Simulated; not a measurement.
# One crystal, many levels of theory: PtSe2 (layers cut from the bulk crystal)

Aim: the gap of PtSe2 (layers cut from the bulk crystal) at several levels of theory on one structure, with the time that each takes.

Calculated with an electronic-structure code; density functionals, hybrids and G0W0, plane waves, PAW.

## 1. The structure

The cell holds 6 atoms: 4 Se and 2 Pt. Its edges and angles: a = 3.737 Å, b = 3.737 Å, c = 38.200 Å, α = 90.0°, β = 90.0°, γ = 120.0°. It derives from PtSe2. Regions: layer 1, 3 atoms (2 Se and 1 Pt); layer 2, 3 atoms (2 Se and 1 Pt). Vacuum lies along c.

The structure was relaxed with PBE-D3(BJ). At the settings of the band run the largest force is still 0.12 eV/Å. The runs that relaxed it are not among those shown. Spin-orbit coupling is left out unless a step names it. The default PAW set here is soft_2. Its files were made with PBE. The Coulomb interaction is cut off across the vacuum.

## 2. PBE on the 6×6×1 mesh

Levels along a band path and on the mesh show where this functional puts the band edges.

This step: DFT, PBE, plane waves, PAW.

Input file input.yaml:

```yaml
crystal:
  lattice:
    - [3.7370364377, 0.0, 0.0]
    - [-1.8685182188, 3.2363684899, 0.0]
    - [0.0, 0.0, 38.2]
  atoms:
    - { symbol: Se, position: [0.6666666667, 0.3333333333, 0.4017085392] }
    - { symbol: Pt, position: [0.0, 0.0, 0.4363005368] }
    - { symbol: Se, position: [0.3333333333, 0.6666666667, 0.4699591123] }
    - { symbol: Se, position: [0.6666666667, 0.3333333333, 0.5300408877] }
    - { symbol: Pt, position: [0.0, 0.0, 0.5636994632] }
    - { symbol: Se, position: [0.3333333333, 0.6666666667, 0.5982914608] }
  periodic: [true, true, false]
kpoints:
  mp_grid: { grid: [6, 6, 1] }
  band_path:
    path:
      - [0, 0, 0]
      - [0.5, 0, 0]
      - [0.3333333333333, 0.3333333333333, 0]
      - [0, 0, 0]
    npoints: 10
hamiltonian:
  xc: pbe
scf:
  occupations: { method: fermi_dirac, width: 0.02 }
  n_extra_bands: 6
output:
  eigenvalues: true
  forces: true
  stress: true
  write_density: true
  write_potential: true
  elf: true
  volumetric_format: npy
```

The run is started by

```
dft run input.yaml --threads 3 --pin off --max-ram 92160MiB --backend cuda --events-out ev --progress --plain --runs-dir out --devices 1 --max-vram 13GiB
```

Numbers of over 12 decimals in the logs are rounded to 6 here.

Output:

```text
scf.n_extra_bands = 6 over 50 filled bands (N_el = 100.0): the run solves 56 bands
GPUs: using 1 of 1 available (devices: 1).
Engine: dft, x86_64-unknown-linux-gnu
Pseudopotentials: kind: paw
Pseudopotential: Se, paw, valence charge 16, recommended cutoff 420 eV (normal), Se.paw
Pseudopotential: Pt, paw, valence charge 18, recommended cutoff 420 eV (normal), Pt.paw
Functional definition: PBE
  parameter kappa = 0.804
  parameter beta = 0.066725
  exchange = pbe_x(kappa = kappa, mu = beta*pi^2/3)
  correlation = pbe_c(beta = beta)
device memory: the entry about to start is reckoned to put 5.9 GiB on a device that reports 40.6 GiB free (of which the cap on the GPU budget leaves the run 13.0 GiB)
GPU FFT provider: cuFFT
GPU libraries: cuBLAS 13.8.2, cuFFT 12.4.0, cuSOLVER 12.3.4
Crystal: 6 atoms, lattice volume = 462.007 Å³
Basis set: ecut = 420 eV, 9067 PW (Γ), exchange–correlation on 50×50×512 points (8 copies of the dense FFT grid, shifted against one another)
Bands: 56, of which v1, the nominal top of the filled ones, is band 50 counted from 1 (49 counted from 0)
Symmetry: 12 space group operations
Space group: P-3m1 (ITA 164), of the structure as read, at distance tolerance 7.7e-5 Å
k-points: 7 of 36
Non-local potential: Se, projectors of the file, l = 0: 2, l = 1: 2, l = 2: 3, l = 3: 1
Non-local potential: Pt, projectors of the file, l = 0: 3, l = 1: 2, l = 2: 2, l = 3: 1
PAW form: soft (Blöchl's): semilocal exchange-correlation on the pseudo side does not see the compensation charge
PAW one-centre angular grid: Se, 590 points (default); XC on 64 Gauss nodes
PAW one-centre angular grid: Pt, 590 points (default); XC on 64 Gauss nodes
Initial density: superposition of atomic densities (neutral atoms: chi_scale 0, normalization atom), corrected by the library's trained network
Initial wavefunctions: pseudopotential atomic-orbital guess
GPU buffer pool allocated for 160000 grid points (all kernels)
GPU transforms: local potential and band sums: pruned to the plane-wave sphere, on 25×25×256
Functional: x = pbe(κ = 0.804, μ = 0.219515), c = pbe(β = 0.066725)
SCF iter   1: F=—  HF=-46924.645508 eV  |F-HF|=—  |Δ(HF+E_count)|=         —  Δρ=1.95e-3  dr2=4.52e-2  ethr=1.77e-3  ⟨swp⟩=13.3  Hψ=2123  notcnv=0
preconditioner: auto → Resta (q_TF=auto, 2.114 Å⁻¹)  ε∞=3.0  [insulator: Δε(μ)=0.717 eV  Ē_g=8.108 eV  σ=0.020 eV  W_gap=1.00  n_scr=90 (ndim 8)  ℏωp=11.5 eV  f_vac=0.718  D(μ)=0.00/eV (n_scr^D=0)  ε∞_Penn≈3.0  vacuum switching on, ρ_ref=4.8e-3 e/Å³]
SCF iter   2: F=—  HF=-46924.632105 eV  |F-HF|=—  |Δ(HF+E_count)|=   1.34e-2  Δρ=1.46e-3  dr2=5.47e-2  ethr=4.52e-5  ⟨swp⟩=4.7  Hψ=1078  notcnv=0  defer=9
SCF iter   3: F=—  HF=-46924.627576 eV  |F-HF|=—  |Δ(HF+E_count)|=   4.53e-3  Δρ=5.17e-4  dr2=2.05e-3  ethr=4.52e-5  ⟨swp⟩=3.1  Hψ=513  notcnv=0  defer=9
SCF iter   4: F=—  HF=-46924.627989 eV  |F-HF|=—  |Δ(HF+E_count)|=   4.12e-4  Δρ=3.48e-4  dr2=6.95e-4  ethr=2.05e-6  ⟨swp⟩=3.0  Hψ=692  notcnv=0  defer=9
SCF iter   5: F=—  HF=-46924.627929 eV  |F-HF|=—  |Δ(HF+E_count)|=   6.02e-5  Δρ=7.61e-5  dr2=2.68e-5  ethr=6.95e-7  ⟨swp⟩=2.9  Hψ=575  notcnv=0  defer=9
SCF iter   6: F=—  HF=-46924.628351 eV  |F-HF|=—  |Δ(HF+E_count)|=   4.22e-4  Δρ=1.71e-5  dr2=1.28e-6  ethr=2.68e-8  ⟨swp⟩=3.0  Hψ=829  notcnv=0  defer=9
SCF iter   7: F=—  HF=-46924.628353 eV  |F-HF|=—  |Δ(HF+E_count)|=   1.74e-6  Δρ=5.83e-6  dr2=1.75e-7  ethr=1.28e-9  ⟨swp⟩=3.0  Hψ=840  notcnv=0  defer=9
SCF iter   8: F=-46924.628353 eV  HF=-46924.628353 eV  |F-HF|=5.18e-8  |Δ(HF+E_count)|=   5.17e-7  Δρ=1.62e-6  dr2=1.50e-8  ethr=1.00e-10  ⟨swp⟩=23.6  Hψ=4177  notcnv=0
SCF 1 converged in 8 iterations: F = -46924.628353 eV  dr2 = 1.50e-8
[...]
device memory: the entry about to start is reckoned to put 4.2 GiB on a device that reports 52.1 GiB free (of which the cap on the GPU budget leaves the run 13.0 GiB)
NSCF: frozen V_eff on 31 k-points
WARN: The input density's exchange-correlation potential varies sharply where the density is thin. Do not read a vacuum level from v_tot or v_xc, or from such a field of the output density. On a cell that repeats whose density bears no net charge and no dipole along the vacuum's axis use v_es (v_loc + v_h of the components); under efield.dipole_correction with no amplitude use v_es + v_field, which holds any external [...]
SCF converged after 8 iterations
Free energy (F): -46924.628353 eV
Harris-Foulkes:  -46924.628353 eV  (|F-HF|=5.18e-8)
Internal energy: -46924.628353 eV  (E = F + TS)
E sigma→0 (E₀):  -46924.628353 eV
Fermi energy:    -4.721306 eV
--- Per-component energies (eV) ---
  E_band       = -3705.398677
  E_kinetic    = 1747.848042
  E_local      = -495581.452968  (includes V_loc(G=0)·N_el)
  E_nonlocal   = -1980.943861
  E_hartree    = 246407.299077
  E_xc         = -940.490217
  E_vxc        = -998.605735  (∫ρ·V_xc dr)
  E_paw        = -26555.909383  (= ΣΔE_a)
  E_vpaw       = 293.154445  (= ΣTr[D̂ρ^β])
  E_aug_tail   = -0.001969  (compensation charges beyond the density's cutoff)
  E_ewald      = 229979.022926
  E_smearing   = -0.000000  (= −TS)
  E_closure    = -0.000000  (closes the sum)
  Σ components = -46924.628353   (vs F -46924.628353, Δ=0.00e0)
--- Forces (eV/Å), atoms counted from 1 ---
  atom   1  Se    -0.00000000    -0.00000000    -0.11577372
  atom   2  Pt     0.00000000     0.00000000    -0.11598864
  atom   3  Se    -0.00000000     0.00000000    -0.05916964
  atom   4  Se     0.00000000    -0.00000000     0.05916964
  atom   5  Pt    -0.00000000    -0.00000000     0.11598864
  atom   6  Se     0.00000000     0.00000000     0.11577372
  max |Σ_I F_I| component: 2.78e-17 eV/Å
--- 2D stress c σ (N/m, compression-positive) ---
        3.155765       0.000000       0.000000
        0.000000       3.155765       0.000000
        0.000000       0.000000       0.000000
  P = ½ c Tr σ = 3.1558 N/m
--- Band table (eV; the first three rows and the last of 7) ---
  k-point 0: bands = [... 46 lower, -6.0827, -5.7203, -5.7203, -5.0371, -3.1675, -3.1675, -2.5837, -2.5837, ... 2 higher]
  k-point 1: bands = [... 46 lower, -6.1567, -5.8895, -5.7554, -5.1713, -3.9637, -3.5909, -3.5217, -2.8119, ... 2 higher]
  k-point 2: bands = [... 46 lower, -6.8949, -6.7347, -6.4780, -5.7712, -4.3157, -3.6163, -3.3338, -2.7938, ... 2 higher]
  k-point 6: bands = [... 46 lower, -7.0060, -7.0060, -6.5428, -6.5428, -4.3764, -4.3764, -3.1601, -3.1601, ... 2 higher]
```

It took 6.5 s on 1 × NVIDIA H100 80GB HBM3 (shared by 6 runs) with 3 threads of AMD EPYC 7R13 (Zen 3), shared host; peak memory 1.1 GiB.

Numbers from this step:

| Quantity | Value |
| --- | --- |
| filled bands | 50 |
| gap | 0.2183 eV |
| valence top at | k = (0.100, 0.000, 0.000) |
| conduction bottom at | k = (0.250, 0.000, 0.000) |
| least direct gap | 0.7882 eV |
| cell height | 38.2 Å |
| thickness between outer atoms | 7.509 Å |
| ionisation potential (top face) | 4.778 eV |
| electron affinity (top face) | 4.559 eV |

Over mesh and path the gap is 0.218 eV, from k = (0.100, 0.000, 0.000) to k = (0.250, 0.000, 0.000). The least direct gap found is 0.788 eV, at k = (0.100, 0.100, 0.000). The program's warnings for this run: xc potential rough in thin density.

## 3. PBE+SOC on the 6×6×1 mesh

This run has two-component orbitals with spin-orbit coupling.

This step: DFT, PBE with spin-orbit coupling, plane waves, PAW.

input.yaml, the sections that differ from step 2:

```yaml
kpoints:
  mp_grid: { grid: [6, 6, 1] }
  band_path:
    path:
      - [0.0, 0.0, 0.0]
      - [0.5, 0.0, 0.0]
      - [0.3333333333, 0.3333333333, 0.0]
      - [0.1, 0.0, 0.0]
      - [0.25, 0.0, 0.0]
      - [0.1, 0.1, 0.0]
    npoints: 1
scf:
  occupations: { method: fermi_dirac, width: 0.02 }
  n_extra_bands: 12
magnetization:
  noncollinear: true
  spin_orbit: true
output:
  eigenvalues: true
  forces: true
  stress: true
# crystal, hamiltonian: as in step 2
```

Output:

```text
[...]
GPUs: using 1 of 1 available (devices: 1).
[...]
non-collinear run that drives no moment, with spin-orbit: no starting moment large enough to seed its density (crystal.atoms[].spin), no starting occupations that ask for one, no magnetisation constraint and no magnetic field, so the semilocal B_xc is pinned to zero
[...]
GPU FFT provider: cuFFT
GPU libraries: cuBLAS 13.8.2, cuFFT 12.4.0, cuSOLVER 12.3.4
Crystal: 6 atoms, lattice volume = 462.007 Å³
Basis set: ecut = 420 eV, 9067 PW (Γ), exchange–correlation on 50×50×512 points (8 copies of the dense FFT grid, shifted against one another)
Bands: 112, of which v1, the nominal top of the filled ones, is band 100 counted from 1 (99 counted from 0)
Symmetry: 12 space group operations + 12 with time reversal
[...]
k-points: 7 of 36
[...]
atom   2  Pt    -0.00000000     0.00000000    -0.13220061
  atom   3  Se    -0.00000000     0.00000000    -0.04969845
  atom   4  Se     0.00000000    -0.00000000     0.04969845
  atom   5  Pt     0.00000000    -0.00000000     0.13220061
  atom   6  Se     0.00000000     0.00000000     0.12604190
  max |Σ_I F_I| component: 2.78e-17 eV/Å
--- 2D stress c σ (N/m, compression-positive) ---
        3.194047       0.000000       0.000000
        0.000000       3.194047       0.000000
        0.000000       0.000000       0.000000
  P = ½ c Tr σ = 3.1940 N/m
--- Band table (eV; the first three rows and the last of 7) ---
  k-point 0: bands = [... 96 lower, -5.5118, -5.5118, -4.9953, -4.9953, -3.1990, -3.1990, -3.1348, -3.1348, ... 8 higher]
  k-point 1: bands = [... 96 lower, -5.7370, -5.7370, -5.1243, -5.1243, -3.9557, -3.9557, -3.6171, -3.6171, ... 8 higher]
  k-point 2: bands = [... 96 lower, -6.4478, -6.4478, -5.7099, -5.7099, -4.2891, -4.2891, -3.6125, -3.6125, ... 8 higher]
  k-point 6: bands = [... 96 lower, -6.6223, -6.6223, -6.4472, -6.4472, -4.3880, -4.3880, -4.3181, -4.3181, ... 8 higher]
[key lines of the parts left out:]
SCF converged after 10 iterations
Magnetization: |M| = 0.0000 μB,  M = (+0.0000, +0.0000, +0.0000) μB
Free energy (F): -46994.499480 eV
Fermi energy:    -4.699040 eV
```

The job ended after 11 s (1 × NVIDIA H100 80GB HBM3 (shared by 6 runs) with 3 threads; peak memory 1.3 GiB).

Numbers from this step:

```
gap                             : 0.2302 eV
valence top at                  : k = (0.100, 0.000, 0.000)
conduction bottom at            : k = (0.250, 0.000, 0.000)
least direct gap                : 0.7760 eV
cell height                     : 38.2 Å
thickness between outer atoms   : 7.509 Å
ionisation potential (top face) : 4.756 eV
electron affinity (top face)    : 4.526 eV
```

Over mesh and listed points the gap is 0.230 eV, from k = (0.100, 0.000, 0.000) to k = (0.250, 0.000, 0.000). The least direct gap found is 0.776 eV, at k = (0.100, 0.100, 0.000). PBE+SOC against PBE: 0.230 − 0.218 = +0.012 eV, with the same mesh, set of files (read in its fully relativistic form for the spin-orbit run) and cutoff, and both edges at the same k points. The spin-orbit run sees mesh and listed points alone, so its gap is an upper bound: the coupling can move an edge off these points, and the change over the zone, its sign included where it is small, is not known.

## 4. HSE06 on the 6×6×1 mesh

HSE06 mixes in a quarter of exact exchange at short range.

This step: DFT, HSE06, plane waves, PAW.

Edit input.yaml of step 3 so:

```diff
@@ -25,12 +25,7 @@
 hamiltonian:
-  xc: pbe
+  xc: hse06
 scf:
-  occupations: { method: fermi_dirac, width: 0.02 }
-  n_extra_bands: 12
-magnetization:
-  noncollinear: true
-  spin_orbit: true
+  occupations: { method: fixed }
+  n_extra_bands: 6
 output:
   eigenvalues: true
-  forces: true
-  stress: true
```

Output:

```text
[...]
GPUs: using 1 of 1 available (devices: 1).
[...]
davidson cushion auto → on  (no smearing: the cushion is to keep the highest requested band from converging to the state above it; pin scf.eigensolver.cushion to override)
[...]
GPU FFT provider: cuFFT
GPU libraries: cuBLAS 13.8.2, cuFFT 12.4.0, cuSOLVER 12.3.4
Crystal: 6 atoms, lattice volume = 462.007 Å³
Basis set: ecut = 420 eV, 9067 PW (Γ)
[...]
k-point 0: bands = [... 46 lower, -6.5587, -6.1776, -6.1776, -5.3036, -3.0579, -3.0579, -2.3808, -2.3808, ... 2 higher]
  k-point 1: bands = [... 46 lower, -6.7502, -6.4540, -6.2947, -5.5527, -3.8972, -3.4963, -3.4051, -2.5960, ... 2 higher]
  k-point 2: bands = [... 46 lower, -7.6742, -7.4630, -7.1652, -6.2717, -4.2304, -3.4880, -3.1446, -2.5519, ... 2 higher]
  k-point 6: bands = [... 46 lower, -8.0223, -8.0223, -7.4095, -7.4095, -4.2603, -4.2603, -2.9288, -2.9288, ... 2 higher]
  the weakly bound empty levels are not read free of the cell's end (exact_exchange)
[key lines of the parts left out:]
Free energy (F): -46935.080172 eV
Fermi energy:    -5.303622 eV
```

Elapsed: 47 s, on 1 × NVIDIA H100 80GB HBM3 (shared by 6 runs) with 3 threads; peak memory 2 GiB; 75 s of CPU time.

This step gave:

```
gap                             : 0.6142 eV
valence top at                  : k = (0.100, 0.000, 0.000)
conduction bottom at            : k = (0.250, 0.000, 0.000)
least direct gap                : 1.238 eV
ionisation potential (top face) : 5.109 eV
electron affinity (top face)    : 4.495 eV
exact-exchange fraction         : 0.25
```

Over mesh and listed points the gap is 0.614 eV, from k = (0.100, 0.000, 0.000) to k = (0.250, 0.000, 0.000). The least direct gap found is 1.238 eV, at k = (0.100, 0.100, 0.000). On the 6×6×1 mesh alone the same run gives 1.043 eV, so that mesh misses an edge of HSE06: 1.043 − 0.614 = +0.429 eV. HSE06 against PBE: 0.614 − 0.218 = +0.396 eV. The runs also differ in occupations, so how much of this comes from the functional alone is not known.

## 5. G0W0@PBE, 6×6×1 mesh, 614 empty bands, screening to 70 eV

G0W0 replaces the xc potential by a self-energy built once from the orbitals of the start. Levels are corrected in the window of bands that the input names, at points of the mesh.

This step: G0W0 on PBE, plane waves, PAW.

Edit input.yaml of step 4 so:

```diff
@@ -15,17 +15,12 @@
   mp_grid: { grid: [6, 6, 1] }
-  band_path:
-    path:
-      - [0.0, 0.0, 0.0]
-      - [0.5, 0.0, 0.0]
-      - [0.3333333333, 0.3333333333, 0.0]
-      - [0.1, 0.0, 0.0]
-      - [0.25, 0.0, 0.0]
-      - [0.1, 0.1, 0.0]
-    npoints: 1
 hamiltonian:
-  xc: hse06
+  xc: pbe
 scf:
   occupations: { method: fixed }
-  n_extra_bands: 6
-output:
-  eigenvalues: true
+  convergence: { dr2_threshold: 1.0e-10 }
+gw:
+  n_empty_bands: 614
+  ecut_chi: 70.0
+  qp_bands: [v2, c2]
+  qp_kpoints: band_edges
+  screening: { model: contour_deformation }
```

Output:

```text
GPUs: using 1 of 1 available (devices: 1).
[...]
GPU FFT provider: cuFFT
GPU libraries: cuBLAS 13.8.2, cuFFT 12.4.0, cuSOLVER 12.3.4
Crystal: 6 atoms, lattice volume = 462.007 Å³
Basis set: ecut = 420 eV, 9067 PW (Γ)
Bands: 60, of which v1, the nominal top of the filled ones, is band 50 counted from 1 (49 counted from 0)
Symmetry: 12 space group operations
[...]
k-points: 7 of 36
[...]
2    52     -3.6163   -16.5446    -2.7402   -19.7180  0.7077    -3.1752    -3.1832  root
[...]
6    49     -6.5427   -24.1222     3.1684   -20.7764  0.6938    -6.7218    -6.7201  root
     6    50     -6.5427   -24.1222     3.1684   -20.7764  0.6938    -6.7218    -6.7201  root
     6    51     -4.3763   -17.0373    -2.6753   -20.1531  0.7194    -3.9285    -3.9359  root
     6    52     -4.3763   -17.0373    -2.6753   -20.1531  0.7194    -3.9285    -3.9359  root
[key lines of the parts left out:]
SCF converged after 11 iterations
Free energy (F): -46924.628356 eV
Fermi energy:    -5.037020 eV
```

Run time: 54 s. Hardware: 1 × NVIDIA H100 80GB HBM3 (shared by 6 runs) with 3 threads; peak memory 2.5 GiB.

This step gave:

| Property | Result |
| --- | --- |
| bands summed | 664 |
| plane waves in the screening matrix | 671 |
| G0W0 gap over the corrected points | 1.215 eV |
| k of the valence top | 0, 0, 0 |
| k of the conduction bottom | 0.3333, 0.3333, 0 |
| starting gap on the mesh | 0.6607 eV |
| Z at the valence top | 0.7265 |
| Z at the conduction bottom | 0.7194 |
| least direct G0W0 gap over the corrected points | 1.664 eV |

Over 6 of 7 irreducible mesh points the G0W0 gap is 1.215 eV, from k = Γ to k = (0.333, 0.333, 0.000). The PBE gap of this run on the mesh is 0.661 eV. The two states that bound the G0W0 gap lie that far apart at the start, so the correction of the gap is 1.215 − 0.661 = +0.554 eV. The program's warnings for this run: eigensolver not converged.

[end of part 1 of 2]

[Paths, hosts, dates, memory and timing lines, banners, echoed tables and standing remarks are left out of the program output.]

[Logs are printed without paths, hosts, clocks, repeated set-up lines and the standing remarks that a program may print on its own settings, such as how far it seeks lower states.]

[Runs of the session that timed out or met a known fault of the program may be left out.]

[Cells called generated may have been cut or substituted from an entry of the Crystallography Open Database or the Materials Project.]

[Hosts, paths, dates, database ids (printed as entryN), source tags and the programs' standing remarks are cut or masked in the printed files.]
